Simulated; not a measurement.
# P_O in Al2O3 (R-3c), charge +1, part 2 of 2

One charge state (+1) of a substitutional impurity in Al2O3 (R-3c), run in a cell of 80 host atoms with 1 O taken out and 1 P put in.

Plane-wave PAW DFT, PBEsol; relaxation and single points of a defect supercell at fixed charge in a uniform background.

So far. Step 2 (Relaxation, PBEsol): Among the atoms that came to bonding distance: O57–P49 1.85 Å (from 2.73).

**3. Single point**

Level of this step: plane-wave PAW DFT, PBEsol; single point of a charged defect supercell on the structure relaxed with PBEsol; PAW set soft_1.

The relaxed structure is kept and the sampling changed to a 2×2×2 shifted mesh. This run also reports how far each state near the gap is spread.

The sampling is now a 2×2×2 shifted mesh.

File qp1.point/input.yaml:

```yaml
crystal:
  checkpoint: "../qp1.relax.run"
  host: checkpoint
total_charge: 1
basis:
  ecutwfc: 420
  xc_grid: 2
hamiltonian:
  xc: pbesol
  pseudopotentials: { kind: paw, paw: { folder: soft_1 }, xc_functional: pbe }
kpoints:
  mp_grid: { grid: [2, 2, 2], shift: [0.5, 0.5, 0.5] }
scf:
  occupations: { method: fermi_dirac, width: 0.01 }
  max_iter: 100
output:
  forces: true
  eigenvalues: true
  charged_corrections:
    epsilon: [3.29, 3.29, 3.26]
    static_epsilon: [9.66, 9.66, 11.75]
    defect_position: [0.625, 0.277916, 0.472084]
  eigenstates: { localisation: true }
  populations: true
  band_densities: [{ bands: [v1, v1] }, { bands: [c1, c1] }]
  write_density: true
  write_potential: true
  volumetric_format: npy
checkpoint:
  read: "../qp1.relax.run"
  write: "../qp1.point.run"
  compress: false
  write_wavefunctions: false
  write_every: 100000
```

The run is started by

```bash
dft run input.yaml --threads 4 --pin off --max-ram 7536MiB --backend cpu --events-out ev --progress --plain --runs-dir out
```

Numbers of over 12 decimals in the logs are rounded to 6 here.

The program printed:

```text
[...]
crystal.checkpoint: the structure is that of <dir>, a `relax` run, at its step 13: its result, under pbesol at a charge of 1 e; 80 atoms read, 0 with a starting moment; crystal.structure_sha256 for this input is
[...]
Crystal: 80 atoms, lattice volume = 684.717 Å³
Basis set: ecut = 420 eV, 13355 PW (Γ), exchange–correlation on 144×144×144 points (8 copies of the dense FFT grid, shifted against one another)
Bands: 271, of which v1, the nominal top of the filled ones, is band 191 counted from 1 (190 counted from 0)
Symmetry: 1 space group operations
[...]
k-points: 4 of 8 (time reversal used)
[...]
iter 1 solved again at ethr=3.45e-7 eV; its pass at ethr=3.10e-3 eV (dr2=1.32e-3 eV) is discarded
[...]
SCF iter   6: F=-44012.689396 eV  HF=-44012.689396 eV  |F-HF|=1.54e-9  |Δ(HF+E_count)|=  1.82e-10  Δρ=6.98e-7  dr2=2.91e-9  ethr=7.10e-12  ⟨swp⟩=13.5  Hψ=7716  notcnv=0
SCF 1 converged in 6 iterations: F = -44012.689396 eV  dr2 = 2.91e-9
[...]
SCF converged after 6 iterations
Free energy (F): -44012.689396 eV
[...]
Internal energy: -44012.689396 eV  (E = F + TS)
E sigma→0 (E₀):  -44012.689396 eV
Fermi energy:    10.990856 eV
[...]
--- Forces (eV/Å), atoms counted from 1 ---
  atom   1  Al    -0.00029760     0.00093042     0.00498571
  atom   2  Al    -0.01095237    -0.00362979    -0.00862292
  [... 13 atoms left out ...]
  atom  16  O     -0.00124097     0.00488080    -0.00165176
  [... 1 atom left out ...]
  atom  18  O     -0.00045679     0.01363081     0.00792538
  [... 22 atoms left out ...]
  atom  41  Al     0.01215835     0.01110625    -0.00773032
  [... 3 atoms left out ...]
  atom  45  O      0.00225908    -0.00057545    -0.00319417
  [... 3 atoms left out ...]
  atom  49  P     -0.01159749     0.01104941    -0.01555968
  [... 3 atoms left out ...]
  atom  53  Al    -0.00068827    -0.01101674    -0.00280605
  atom  54  Al     0.01239516    -0.01623177     0.00546855
  [... 2 atoms left out ...]
  atom  57  O     -0.00304623     0.00221690     0.03127165
  [... 22 atoms left out ...]
  atom  80  O     -0.01535421    -0.01616141     0.00351533
  max |Σ_I F_I| component: 8.80e-7 eV/Å
[...]
F Makov-Payne    = n/a  (the rows are of the electrons' constant alone; dft place-levels tells what screens the charge)
[...]
--- Band table (eV) ---
[...]
[... further k-points left out ...]
--- Löwdin populations: 80 sites ---
  site symbol       q [e]
     0     Al      1.7297
     1     Al      1.8912
  [... 13 atoms left out ...]
    15      O      6.7821
  [... 1 atom left out ...]
    17      O      6.7731
  [... 22 atoms left out ...]
    40     Al      1.8874
  [... 3 atoms left out ...]
    44      O      6.7599
  [... 3 atoms left out ...]
    48      P      4.8903
  [... 3 atoms left out ...]
    52     Al      1.8265
    53     Al      1.7807
  [... 2 atoms left out ...]
    56      O      6.6311
  [... 22 atoms left out ...]
    79      O      6.7779
  spilling = 0.008033 (of n_electrons = 382.000000)
--- Band densities, each state counted as filled ---
  window                                       electrons  max residual (eV)  cut levels
  bands: [v1, v1]                               2.000000             1.1e-9           0
  bands: [c1, c1]                               2.000000             3.3e-5           0
```

The job ended after 1.9 min (4 threads of Arm Neoverse N1, shared host; peak memory 3.5 GiB).

In the SCF lines HF is the Harris–Foulkes energy and dr2 the Hartree energy of the density residual, in eV; the loop may stop once dr2 is under the threshold and the program's other checks hold. Hψ counts applications of the Hamiltonian.

Under PBEsol at a 2×2×2 shifted mesh the largest force component on this structure is 0.03 eV/Å.

From eigenstates.tsv, first k-point; energies on the run's zero. The participation number counts the atoms that a state is spread over, of 80; bands count from 0.

```csv
spin,band,energy (eV),occupation,participation,largest share on,share
both,185,7.439,2.00,24.1,O37,0.13
both,186,7.522,2.00,29.8,O18,0.07
both,187,7.541,2.00,37.4,O18,0.06
both,188,7.621,2.00,30.5,O16,0.09
both,189,9.105,2.00,5.9,P49,0.38
both,190,9.670,2.00,5.1,P49,0.41
both,191,12.319,0.00,5.1,P49,0.40
both,192,14.087,0.00,73.9,O57,0.03
both,193,15.415,0.00,43.6,Al12,0.08
both,194,15.812,0.00,29.1,Al12,0.13
both,195,15.970,0.00,16.2,P49,0.18
```

Under PBEsol at the first k-point of a 2×2×2 shifted mesh, the highest filled state is spread over 5 of 80 atoms, and the lowest empty one, 2.65 eV above it, is spread over 5 of 80 atoms.

Valence electrons by atom (Löwdin), nearest atoms first, with the excess over far atoms of the same element, which can also hold differences between inequivalent host sites (the log counts sites from 0):

```csv
atom,distance from the centre (Å),electrons,excess
P49,0.39,4.890,-
Al53,2.05,1.827,0.094
O57,2.15,6.631,-0.139
Al41,2.15,1.887,0.155
Al54,2.19,1.781,0.048
Al2,2.23,1.891,0.159
O45,2.62,6.760,-0.010
O16,2.65,6.782,0.013
```

Smooth density of the highest filled band in the ac plane at fractional y = 0.278, through the centre, with atoms of Al and O and P within 0.45 Å of it.

Values in Å⁻³, 13 rows by 16 columns, each cell a mean:
```
0.00 0.00 0.00 0.00 0.00 0.00 0.00 0.00 0.00 0.00 0.00 0.00 0.00 0.00 0.00 0.00
0.00 0.00 0.00 0.00 0.00 0.00 0.00 0.00 0.00 0.00 0.00 0.00 0.00 0.00 0.00 0.00
0.00 0.00 0.00 0.00 0.00 0.00 0.00 0.00 0.00 0.00 0.00 0.00 0.00 0.00 0.00 0.00
0.00 0.00 0.00 0.00 0.00 0.00 0.00 0.00 0.01 0.01 0.00 0.00 0.00 0.00 0.00 0.00
0.00 0.00 0.00 0.00 0.00 0.00 0.00 0.01 0.03 0.01 0.00 0.00 0.00 0.00 0.00 0.00
0.00 0.00 0.00 0.00 0.00 0.01 0.00 0.03 0.16 0.17 0.03 0.00 0.00 0.00 0.00 0.00
0.00 0.00 0.01 0.00 0.00 0.01 0.02 0.01 0.09 0.18 0.05 0.01 0.01 0.00 0.00 0.00
0.00 0.00 0.00 0.00 0.00 0.00 0.00 0.00 0.01 0.01 0.01 0.06 0.05 0.01 0.00 0.00
0.00 0.00 0.00 0.00 0.00 0.00 0.00 0.00 0.00 0.00 0.00 0.02 0.04 0.01 0.00 0.00
0.00 0.00 0.00 0.00 0.00 0.00 0.00 0.00 0.00 0.00 0.00 0.00 0.00 0.00 0.00 0.00
0.00 0.00 0.00 0.00 0.00 0.00 0.00 0.00 0.00 0.00 0.00 0.00 0.00 0.00 0.00 0.00
0.00 0.00 0.00 0.00 0.00 0.00 0.00 0.00 0.00 0.00 0.00 0.00 0.00 0.00 0.00 0.00
0.00 0.00 0.00 0.00 0.00 0.00 0.00 0.00 0.00 0.00 0.00 0.00 0.00 0.00 0.00 0.00
```
Columns run along a (10.3 Å), rows up along c (10.3 Å). Atoms in or near the plane, at fractional coordinates: Al at (0.32, 0.33), O at (0.39, 0.02), O at (0.12, 0.47), Al at (0.32, 0.82), O at (0.36, 0.53), O at (0.13, 0.97), Al at (0.86, 0.30), O at (0.87, 0.03), P at (0.61, 0.48), Al at (0.82, 0.83), O at (0.62, 0.97).

Smooth density of the lowest empty band in the ac plane at fractional y = 0.278, through the centre, with atoms of Al and O and P within 0.45 Å of it.

Ten steps, logarithmic in the rise over the least value, from '0' (0.00 Å⁻³) to '9' (0.33 Å⁻³), each cell a mean:
```
00000000002320001331000000000
00000000000100110242000000000
00000000000001222101000000000
00000000000012333210000000000
00000000000001233321000000000
00000000000000012222100000000
00000000000000022111100000000
00000000000011124520000000000
00000000000013444431000000000
00000000000012467775310000000
00000001100000257898741120000
00110000101101234578863032000
00121000000101467875554111000
00000000000000357999631000000
00000000000000146899875200000
00000000000000013578876520000
00000000000000000245666531000
00000000000000001113444431000
00000000000000000000122221000
00000000000000000000001100000
00000000000000000000000000000
00000000000000000000000000000
00000000000000000111000000000
00000000002210000121000000000
```
Columns run along a (10.3 Å), rows up along c (10.3 Å). Atoms in or near the plane, at fractional coordinates: Al at (0.32, 0.33), O at (0.39, 0.02), O at (0.12, 0.47), Al at (0.32, 0.82), O at (0.36, 0.53), O at (0.13, 0.97), Al at (0.86, 0.30), O at (0.87, 0.03), P at (0.61, 0.48), Al at (0.82, 0.83), O at (0.62, 0.97).

Valence density in the ac plane at fractional y = 0.278, through the centre, with atoms of Al and O and P within 0.45 Å of it. It is the smooth field of the valence electrons, not physical close to the nuclei.

Ten steps, logarithmic in the rise over the least value, from '0' (0.0 e/Å³) to '9' (7.5 e/Å³), each cell a mean:
```
35899742357864346998532467653
23578853234554224788642234542
21245653212333211356542112322
32212232100122110012332101222
44321011111122221000011111223
45542000112222343310000122223
34543100011222345532000012222
22333210000111245653100001111
12222222211111234554211211111
23332223443212334443223443211
35664224676422344444323566422
36897533578743345445433578743
35899743357753234444543357753
23578753234543223344543334543
21235553212332111223443322332
22212232100122222111223211122
34321011111122344210011211123
45542100112222345431000112223
34554200011222234442000012222
22344210001111123332110001122
12222221111111112222222211111
23332222343211123322234543211
35654223466532245543234676422
36897532468753357886324688642
```
Columns run along a (10.3 Å), rows up along c (10.3 Å). Atoms in or near the plane, at fractional coordinates: Al at (0.32, 0.33), O at (0.39, 0.02), O at (0.12, 0.47), Al at (0.32, 0.82), O at (0.36, 0.53), O at (0.13, 0.97), Al at (0.86, 0.30), O at (0.87, 0.03), P at (0.61, 0.48), Al at (0.82, 0.83), O at (0.62, 0.97).

From the caveats of place-levels on the PBEsol run of this state at a 2×2×2 shifted mesh, each cut to its opening words:

- charge +1: it parts from the run at its places by a charge that spreads by about 1.4 Å along one vector (1.4 Å or more is wide), by its potential at epsilon [3.29, 3.29, [...]
- charge +1: its alignment with the host at atomic sites is doubtful: the mean over the far sites moves by +0.0573 eV from their farther parts to their nearer, more than [...]
- charge +1: its displacements don't fall off away from the defect: farther atoms stand 0.035 Å off the host's places

**4. Results**

* charge: +1
* total moment: none, the run has no spin polarisation
* energy gained in the first finished relaxation of this state as set up: 8.14 eV, from the randomly displaced start
* largest displacement from the ideal sites: 0.60 Å
* neighbours of P49: O 1.85, Al 2.12, Al 2.17, Al 2.20, Al 2.35, O 2.62 Å
* move of P49 off its site: 0.40 Å
* highest filled state at the first k-point: spread over 5 of 80 atoms
* lowest empty state at the first k-point: 2.65 eV above it, spread over 5 of 80 atoms

At charge +1 the cell relaxes by 8.14 eV from its start (a figure that depends in part on that start) in its first finished relaxation; after the last one (PBEsol) atoms stand up to 0.60 Å from the ideal sites; at the first k-point the highest filled state is spread over 5 of 80 atoms and the lowest empty one lies 2.65 eV above it. place-levels (PBEsol) holds charge +1 at 0 μB (lowest) and 2 μB (0.66 eV over the lowest), and puts (+1/0) at 2.62 eV above the valence top, with a gap of 6.04 eV. The energy fell by 8.140 eV from the randomly displaced start; against the sites as typed, O57 ends farthest off, by 0.60 Å, once the mean shift is taken out. Against a neutral run at the same places, place-levels reads the difference in charge as wide (1.43 Å where it is widest against the cell, wide from 1.36 Å); the carrier so read can be that of either run. What this leaves open: PBEsol makes the gap too small and tends to spread out bound carriers.

[Logs are printed without paths, hosts, clocks, repeated set-up lines and the standing remarks that a program may print on its own settings, such as how far it seeks lower states.]

[Hosts, paths, dates, database ids (printed as entryN), source tags and the programs' standing remarks are cut or masked in the printed files.]

[A defect's name tells the site on which it was built; relaxed atoms can leave that site.]

[For some hosts the program warned that the k-mesh of the response run may be too coarse for force constants and the static dielectric constant; such warnings are not shown here.]
